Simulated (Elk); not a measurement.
# Does GdB6 carry moments in Elk?

Wanted: the moments of GdB6 and the energy gained by spin polarisation.

Main program and level: Elk 11.2.3 (patched build); PBE with U = 6.00 eV on Gd f; all-electron APW+lo, Dirac cores, scalar-relativistic bands.

### 1. Starting point

The structure is cubic, space group Pm-3m (No. 221). The conventional cell has a = 4.112 Å, b = 4.112 Å, c = 4.112 Å, α = 90.00°, β = 90.00°, γ = 90.00°. Gd has 24 B at 3.03 Å nearest. Nearest to B lie 6 B at 1.70 to 2.41 Å and 4 Gd at 3.03 Å. Farther neighbours are not listed.

### 2. Order 1, typed as ferro +

The parallel start comes first: it fits the smallest cell, keeps the most symmetry and shows whether parallel moments form. A Hubbard U of customary size acts on the open shell; it was not fitted to this crystal.

Moments are seeded by fields in the spheres (the last three columns under atoms), set against the wanted direction and reduced each loop.

elk.in

```
tasks
  0

xctype
  20

rgkmax
  7.0

nempty
  8

swidth
  0.001837

reducebf
  0.6

epsengy
  1e-05

maxscl
  100

lmaxi
  3

lmaxo
  10

lmaxapw
  10

spinpol
  .true.

sppath
  './'

avec
  7.77055382446 0.00000000000 0.00000000000
  0.00000000000 7.77055382446 0.00000000000
  0.00000000000 0.00000000000 7.77055382446

atoms
  2
  'Gd.in'
  1
  0.0000000000 0.0000000000 0.0000000000   0.000000 0.000000 -0.500000
  'B.in'
  6
  0.2070000000 0.5000000000 0.5000000000   0.000000 0.000000 0.000000
  0.5000000000 0.2070000000 0.5000000000   0.000000 0.000000 0.000000
  0.7930000000 0.5000000000 0.5000000000   0.000000 0.000000 0.000000
  0.5000000000 0.7930000000 0.5000000000   0.000000 0.000000 0.000000
  0.5000000000 0.5000000000 0.2070000000   0.000000 0.000000 0.000000
  0.5000000000 0.5000000000 0.7930000000   0.000000 0.000000 0.000000

ngridk
  8 8 8

dft+u
  1 1
  1 3 0.220496 0.000000
```

Launch:

```console
OMP_NUM_THREADS=4 elk
```

Numbers of over 12 decimals in the logs are rounded to 6 here.

Output:

```text
Warning(init1): few empty states an atom for a second variation :    8.000000000
 they are its basis, with spin, DFT+U, afieldc (12 by default), in Hartree-Fock and RDMFT; 30 and more for pressures
Warning(gndstate): core states of species 2 leak from the muffin-tin :   0.3158302444E-03

--- INFO.OUT ---
┌─────────────────────────┐
│ Elk code version 11.2.3 │
└─────────────────────────┘

All units are atomic (Hartree, Bohr, etc.)

┌─────────────────────────────────────────────────┐
│ Ground-state run starting from atomic densities │
└─────────────────────────────────────────────────┘

Lattice vectors :
   7.770553824       0.000000000       0.000000000
   0.000000000       7.770553824       0.000000000
   0.000000000       0.000000000       7.770553824

Reciprocal lattice vectors :
  0.8085891236       0.000000000       0.000000000
   0.000000000      0.8085891236       0.000000000
   0.000000000       0.000000000      0.8085891236

Unit cell volume      :    469.1977481
Brillouin zone volume :   0.5286688064

Muffin-tin inner radius fraction :   0.1000000000E-01

Nuclei treated as point charges

Species : 1 (Gd)
 parameters loaded from : Gd.in
 name : gadolinium
 nuclear charge    :   -64.00000000
 electronic charge :    64.00000000
 atomic mass :    286649.2145
 muffin-tin radius :    2.800000000
 number of radial points in muffin-tin :   1393
 inner part over the whole radius :   0.9992705866E-02
 number on inner part of muffin-tin    :    998
 approximate nuclear radius :   0.9600684756E-04
 number of mesh points to nuclear radius :    511
 atomic positions (lattice), magnetic fields (Cartesian) :
  1 :   0.00000000  0.00000000  0.00000000    0.00000000  0.00000000 -0.50000000

Species : 2 (B)
 parameters loaded from : B.in
 name : boron
 nuclear charge    :   -5.000000000
 electronic charge :    5.000000000
 atomic mass :    19707.24742
 muffin-tin radius :    1.583504642
 number of radial points in muffin-tin :    593
 inner part over the whole radius :   0.9878837429E-02
 number on inner part of muffin-tin    :    403
 approximate nuclear radius :   0.4534157419E-04
 number of mesh points to nuclear radius :    163
 atomic positions (lattice), magnetic fields (Cartesian) :
  1 :   0.20700000  0.50000000  0.50000000    0.00000000  0.00000000  0.00000000
  2 :   0.50000000  0.20700000  0.50000000    0.00000000  0.00000000  0.00000000
  3 :  -0.20700000  0.50000000  0.50000000    0.00000000  0.00000000  0.00000000
  4 :   0.50000000 -0.20700000  0.50000000    0.00000000  0.00000000  0.00000000
  5 :   0.50000000  0.50000000  0.20700000    0.00000000  0.00000000  0.00000000
  6 :   0.50000000  0.50000000 -0.20700000    0.00000000  0.00000000  0.00000000

Total number of atoms per unit cell :    7
Total muffin-tin volume :    191.7448178
 ratio of muffin-tin to unit cell volume :   0.4086652559

Spin treatment :
 spin-polarised
 global magnetic field (Cartesian) :    0.000000000       0.000000000       0.000000000
 collinear magnetisation in z-direction

Number of Bravais lattice symmetries :   48
Number of crystal symmetries         :   48
Crystal has inversion symmetry
Real symmetric eigensolver will be used

k-point grid :      8     8     8
k-point offset :    0.000000000       0.000000000       0.000000000
k-point set is reduced with full crystal symmetry group
Total number of k-points :       35

Muffin-tin radius times maximum |G+k| :    7.000000000
 using average radius
Maximum |G+k| for APW functions       :    3.983406964
Maximum (1/2)|G+k|²                   :    7.933765520
Maximum |G| for potential and density :    12.00000000
Constant for pseudocharge density :    8
 order of it for each species :   15  15
 order of it for pair densities of each species (exact exchange by exxq0 0: 19) :   15   7
Radial integration step length :    1

G-vector grid sizes :     30    30    30
Number of G-vectors :    13613

Maximum angular momentum used for
 APW functions            :   10
 outer part of muffin-tin :   10
 inner part of muffin-tin :    3

Total nuclear charge    :   -94.00000000
Total core charge       :    58.00000000
Total valence charge    :    36.00000000
Total excess charge     :    0.000000000
Total electronic charge :    94.00000000

Effective Wigner radius, rₛ :    1.060180517

Number of empty states         :     56
Total number of valence states :    150
Total number of core states    :     58

Third-order local-orbitals added for an l without core states : T
Total number of local-orbitals :     76

Exchange-correlation functional :     20     0     0
 Perdew-Burke-Ernzerhof, Phys. Rev. Lett. 77, 3865 (1996)
 gradient requirement :    1
 generalised gradient approximation (GGA)

DFT+U calculation
 fully localised limit (FLL)
 see Phys. Rev. B 52, R5467 (1995)
 species : 1 (Gd), l = 3, U =   0.22049600, J =   0.00000000

Smearing type :    3
 Fermi-Dirac
Smearing width :   0.1837000000E-02
Effective electronic temperature (K) :    580.0787206

Mixing type :    3
 Broyden mixing, J. Phys. A: Math. Gen. 17, L317 (1984)

Kohn-Sham potential initialised from atomic data

┌──────────────────────────────┐
│ Self-consistent loop started │
└──────────────────────────────┘

┌─────────────────┐
│ Loop number : 1 │
└─────────────────┘

Energies :
 Fermi                       :     0.257068
 sum of occupied eigenvalues :     -7019.4432521538
 electron kinetic            :      12445.168767714
 core electron kinetic       :      12219.575904505
 Coulomb                     :     -23601.412795756
 Coulomb potential           :     -19118.419649945
 nuclear-nuclear             :     -942.56842584541
 electron-nuclear            :     -26212.637013043
 Hartree                     :      3553.7926431331
 Madelung                    :     -14042.202970783
 xc potential                :     -345.61793114778
 xc effective B-field        :    -0.672737
 external B-field            :      0.000000
 exchange                    :     -270.41876084616
 correlation                 :     -4.692412
 DFT+U                       :     0.757521
 electron entropic           :    -0.38478474008921E-03
 total energy                :     -11430.598064143
 (external B-field energy excluded from total)

Density of states at Fermi energy :    37.43307600
 (states/Hartree/unit cell)

Estimated indirect band gap :   0.2608847278E-02
 from k-point 21 to k-point 10
Estimated direct band gap   :   0.3245750632E-02
 at k-point 10

Charges :
 core                        :    58.00000000
 valence                     :    36.00000000
 interstitial                :    9.435790946
 muffin-tins (core leakage)
  species : 1 (Gd)
   atom 1                    :    61.17840491     (  0.1000513622E-04)
[...]
Madelung                    :     -14043.902363693
 xc potential                :     -335.87650760813
 xc effective B-field        :    -0.685899
 external B-field            :      0.000000
 exchange                    :     -270.48487601804
 correlation                 :     -4.692933
 DFT+U                       :     0.765314
 electron entropic           :    -0.32059484974072E-03
 total energy                :     -11443.682368502
 (external B-field energy excluded from total)

Density of states at Fermi energy :    29.91389626
 (states/Hartree/unit cell)

Estimated indirect band gap :   0.5637626692E-03
 from k-point 21 to k-point 6
Estimated direct band gap   :   0.2405949407E-02
 at k-point 6

Charges :
 core                        :    58.00000000
 valence                     :    36.00000000
 interstitial                :    9.432741126
 muffin-tins (core leakage)
  species : 1 (Gd)
   atom 1                    :    61.20603383     (  0.9980897431E-05)
  species : 2 (B)
   atom 1                    :    3.893537508     (  0.3124836655E-03)
   atom 2                    :    3.893537508     (  0.3124836655E-03)
   atom 3                    :    3.893537508     (  0.3124836655E-03)
   atom 4                    :    3.893537508     (  0.3124836655E-03)
   atom 5                    :    3.893537508     (  0.3124836655E-03)
   atom 6                    :    3.893537508     (  0.3124836655E-03)
 total in muffin-tins        :    84.56725887
 total calculated charge     :    93.99811537
 total charge                :    94.00000000
 error                       :   0.1884632343E-02

Moments :
 interstitial                :   0.6336579530E-01
 muffin-tins
  species : 1 (Gd)
   atom 1                    :    7.006244013
  species : 2 (B)
   atom 1                    :  -0.2989952014E-02
   atom 2                    :  -0.2989952014E-02
   atom 3                    :  -0.2989952014E-02
   atom 4                    :  -0.2989952014E-02
   atom 5                    :  -0.2989952014E-02
   atom 6                    :  -0.2989952014E-02
 total in muffin-tins        :    6.988304301
 total moment                :    7.051670096

RMS change in Kohn-Sham potential (target) :    2.769474217     (  0.1000000000E-05)
Absolute change in total energy (target)   :    13.08430436     (  0.1000000000E-04)

[... loops 3 to 18 left out ...]

┌──────────────────┐
│ Loop number : 19 │
└──────────────────┘

Energies :
 Fermi                       :     0.370340
 sum of occupied eigenvalues :     -7015.1946714510
 electron kinetic            :      12449.091406260
 core electron kinetic       :      12219.505845841
 Coulomb                     :     -23604.578395921
 Coulomb potential           :     -19105.353621430
 nuclear-nuclear             :     -942.56842584541
 electron-nuclear            :     -26232.042780353
 Hartree                     :      3570.0328102776
 Madelung                    :     -14051.901585206
 xc potential                :     -358.24339992228
 xc effective B-field        :    -0.689055
 external B-field            :      0.000000
 exchange                    :     -270.31101724123
 correlation                 :     -4.719223
 DFT+U                       :     0.770693
 electron entropic           :    -0.18751190130729E-03
 total energy                :     -11429.746725039
 (external B-field energy excluded from total)

Density of states at Fermi energy :    16.56616166
 (states/Hartree/unit cell)

Estimated indirect band gap :   0.4125587608E-02
 from k-point 6 to k-point 10
Estimated direct band gap   :   0.9171878393E-02
 at k-point 6

Charges :
 core                        :    58.00000000
 valence                     :    36.00000000
 interstitial                :    10.04152042
 muffin-tins (core leakage)
  species : 1 (Gd)
   atom 1                    :    61.84815364     (  0.9680987922E-05)
  species : 2 (B)
   atom 1                    :    3.685054323     (  0.3158302380E-03)
   atom 2                    :    3.685054323     (  0.3158302380E-03)
   atom 3                    :    3.685054323     (  0.3158302380E-03)
   atom 4                    :    3.685054323     (  0.3158302380E-03)
   atom 5                    :    3.685054323     (  0.3158302380E-03)
   atom 6                    :    3.685054323     (  0.3158302380E-03)
 total in muffin-tins        :    83.95847958
 total calculated charge     :    93.99809682
 total charge                :    94.00000000
 error                       :   0.1903183807E-02

Moments :
 interstitial                :   0.4521511373E-01
 muffin-tins
  species : 1 (Gd)
   atom 1                    :    7.062899585
  species : 2 (B)
   atom 1                    :  -0.8046995652E-02
   atom 2                    :  -0.8046995652E-02
   atom 3                    :  -0.8046995652E-02
   atom 4                    :  -0.8046995652E-02
   atom 5                    :  -0.8046995652E-02
   atom 6                    :  -0.8046995652E-02
 total in muffin-tins        :    7.014617611
 total moment                :    7.059832725

RMS change in Kohn-Sham potential (target) :   0.2750672496E-06 (  0.1000000000E-05)
Absolute change in total energy (target)   :   0.7361586540E-05 (  0.1000000000E-04)

Convergence targets achieved

┌──────────────────┐
│ Loop number : 20 │
└──────────────────┘

Energies :
 Fermi                       :     0.370340
 sum of occupied eigenvalues :     -7015.1946701874
 electron kinetic            :      12449.091402816
 core electron kinetic       :      12219.505846862
 Coulomb                     :     -23604.578389373
 Coulomb potential           :     -19105.353625536
 nuclear-nuclear             :     -942.56842584541
 electron-nuclear            :     -26232.042763795
 Hartree                     :      3570.0328002671
 Madelung                    :     -14051.901576605
 xc potential                :     -358.24339140178
 xc effective B-field        :    -0.689055
 external B-field            :      0.000000
 exchange                    :     -270.31101701823
 correlation                 :     -4.719223
 DFT+U                       :     0.770693
 electron entropic           :    -0.18751262630186E-03
 total energy                :     -11429.746721704
 (external B-field energy excluded from total)

Density of states at Fermi energy :    16.56622342
 (states/Hartree/unit cell)

Estimated indirect band gap :   0.4125720103E-02
 from k-point 6 to k-point 10
Estimated direct band gap   :   0.9171997627E-02
 at k-point 6

Charges :
 core                        :    58.00000000
 valence                     :    36.00000000
 interstitial                :    10.04152034
 muffin-tins (core leakage)
  species : 1 (Gd)
   atom 1                    :    61.84815356     (  0.9680988683E-05)
  species : 2 (B)
   atom 1                    :    3.685054349     (  0.3158302444E-03)
   atom 2                    :    3.685054349     (  0.3158302444E-03)
   atom 3                    :    3.685054349     (  0.3158302444E-03)
   atom 4                    :    3.685054349     (  0.3158302444E-03)
   atom 5                    :    3.685054349     (  0.3158302444E-03)
   atom 6                    :    3.685054349     (  0.3158302444E-03)
 total in muffin-tins        :    83.95847966
 total calculated charge     :    93.99809682
 total charge                :    94.00000000
 error                       :   0.1903183847E-02

Moments :
 interstitial                :   0.4521525413E-01
 muffin-tins
  species : 1 (Gd)
   atom 1                    :    7.062901367
  species : 2 (B)
   atom 1                    :  -0.8047183098E-02
   atom 2                    :  -0.8047183098E-02
   atom 3                    :  -0.8047183098E-02
   atom 4                    :  -0.8047183098E-02
   atom 5                    :  -0.8047183098E-02
   atom 6                    :  -0.8047183098E-02
 total in muffin-tins        :    7.014618268
 total moment                :    7.059833523

┌──────────────────────────────┐
│ Self-consistent loop stopped │
└──────────────────────────────┘

Warning : core states of species 2 leak from the muffin-tin :   0.3158302444E-03

Wrote STATE.OUT
```

Run time: 11 min. Hardware: 4 threads of Arm Neoverse V1, shared host; peak memory 0.76 GiB.

Spin moment in the muffin-tin sphere by atom:

```tsv
atom	spin moment in the muffin-tin sphere (μB)
Gd1	7.06
B2	-0.01
B3	-0.01
B4	-0.01
B5	-0.01
B6	-0.01
B7	-0.01
```

Read from the output:

- density of states at the Fermi level: 0.6088 states/eV/cell
- moment between the spheres: 0.04521 μB
- magnetization: 7.060 μB
- final state: ferromagnetic

After 20 cycles the largest moment stands at 7.06 μB.

(Part 1 of 2 ends here.)

[Logs and program files are shortened in this print: banners, set-up blocks, solver, clock and traceback lines can be left out without a mark of their own.]

[Logs are printed without paths, hosts, clocks, repeated set-up lines and the standing remarks that a program may print on its own settings, such as how far it seeks lower states.]

[Hosts, paths, dates, database ids (printed as entryN), source tags and the programs' standing remarks are cut or masked in the printed files.]

[Where a cell is said to come from a database of computed structures, the database is the Materials Project.]
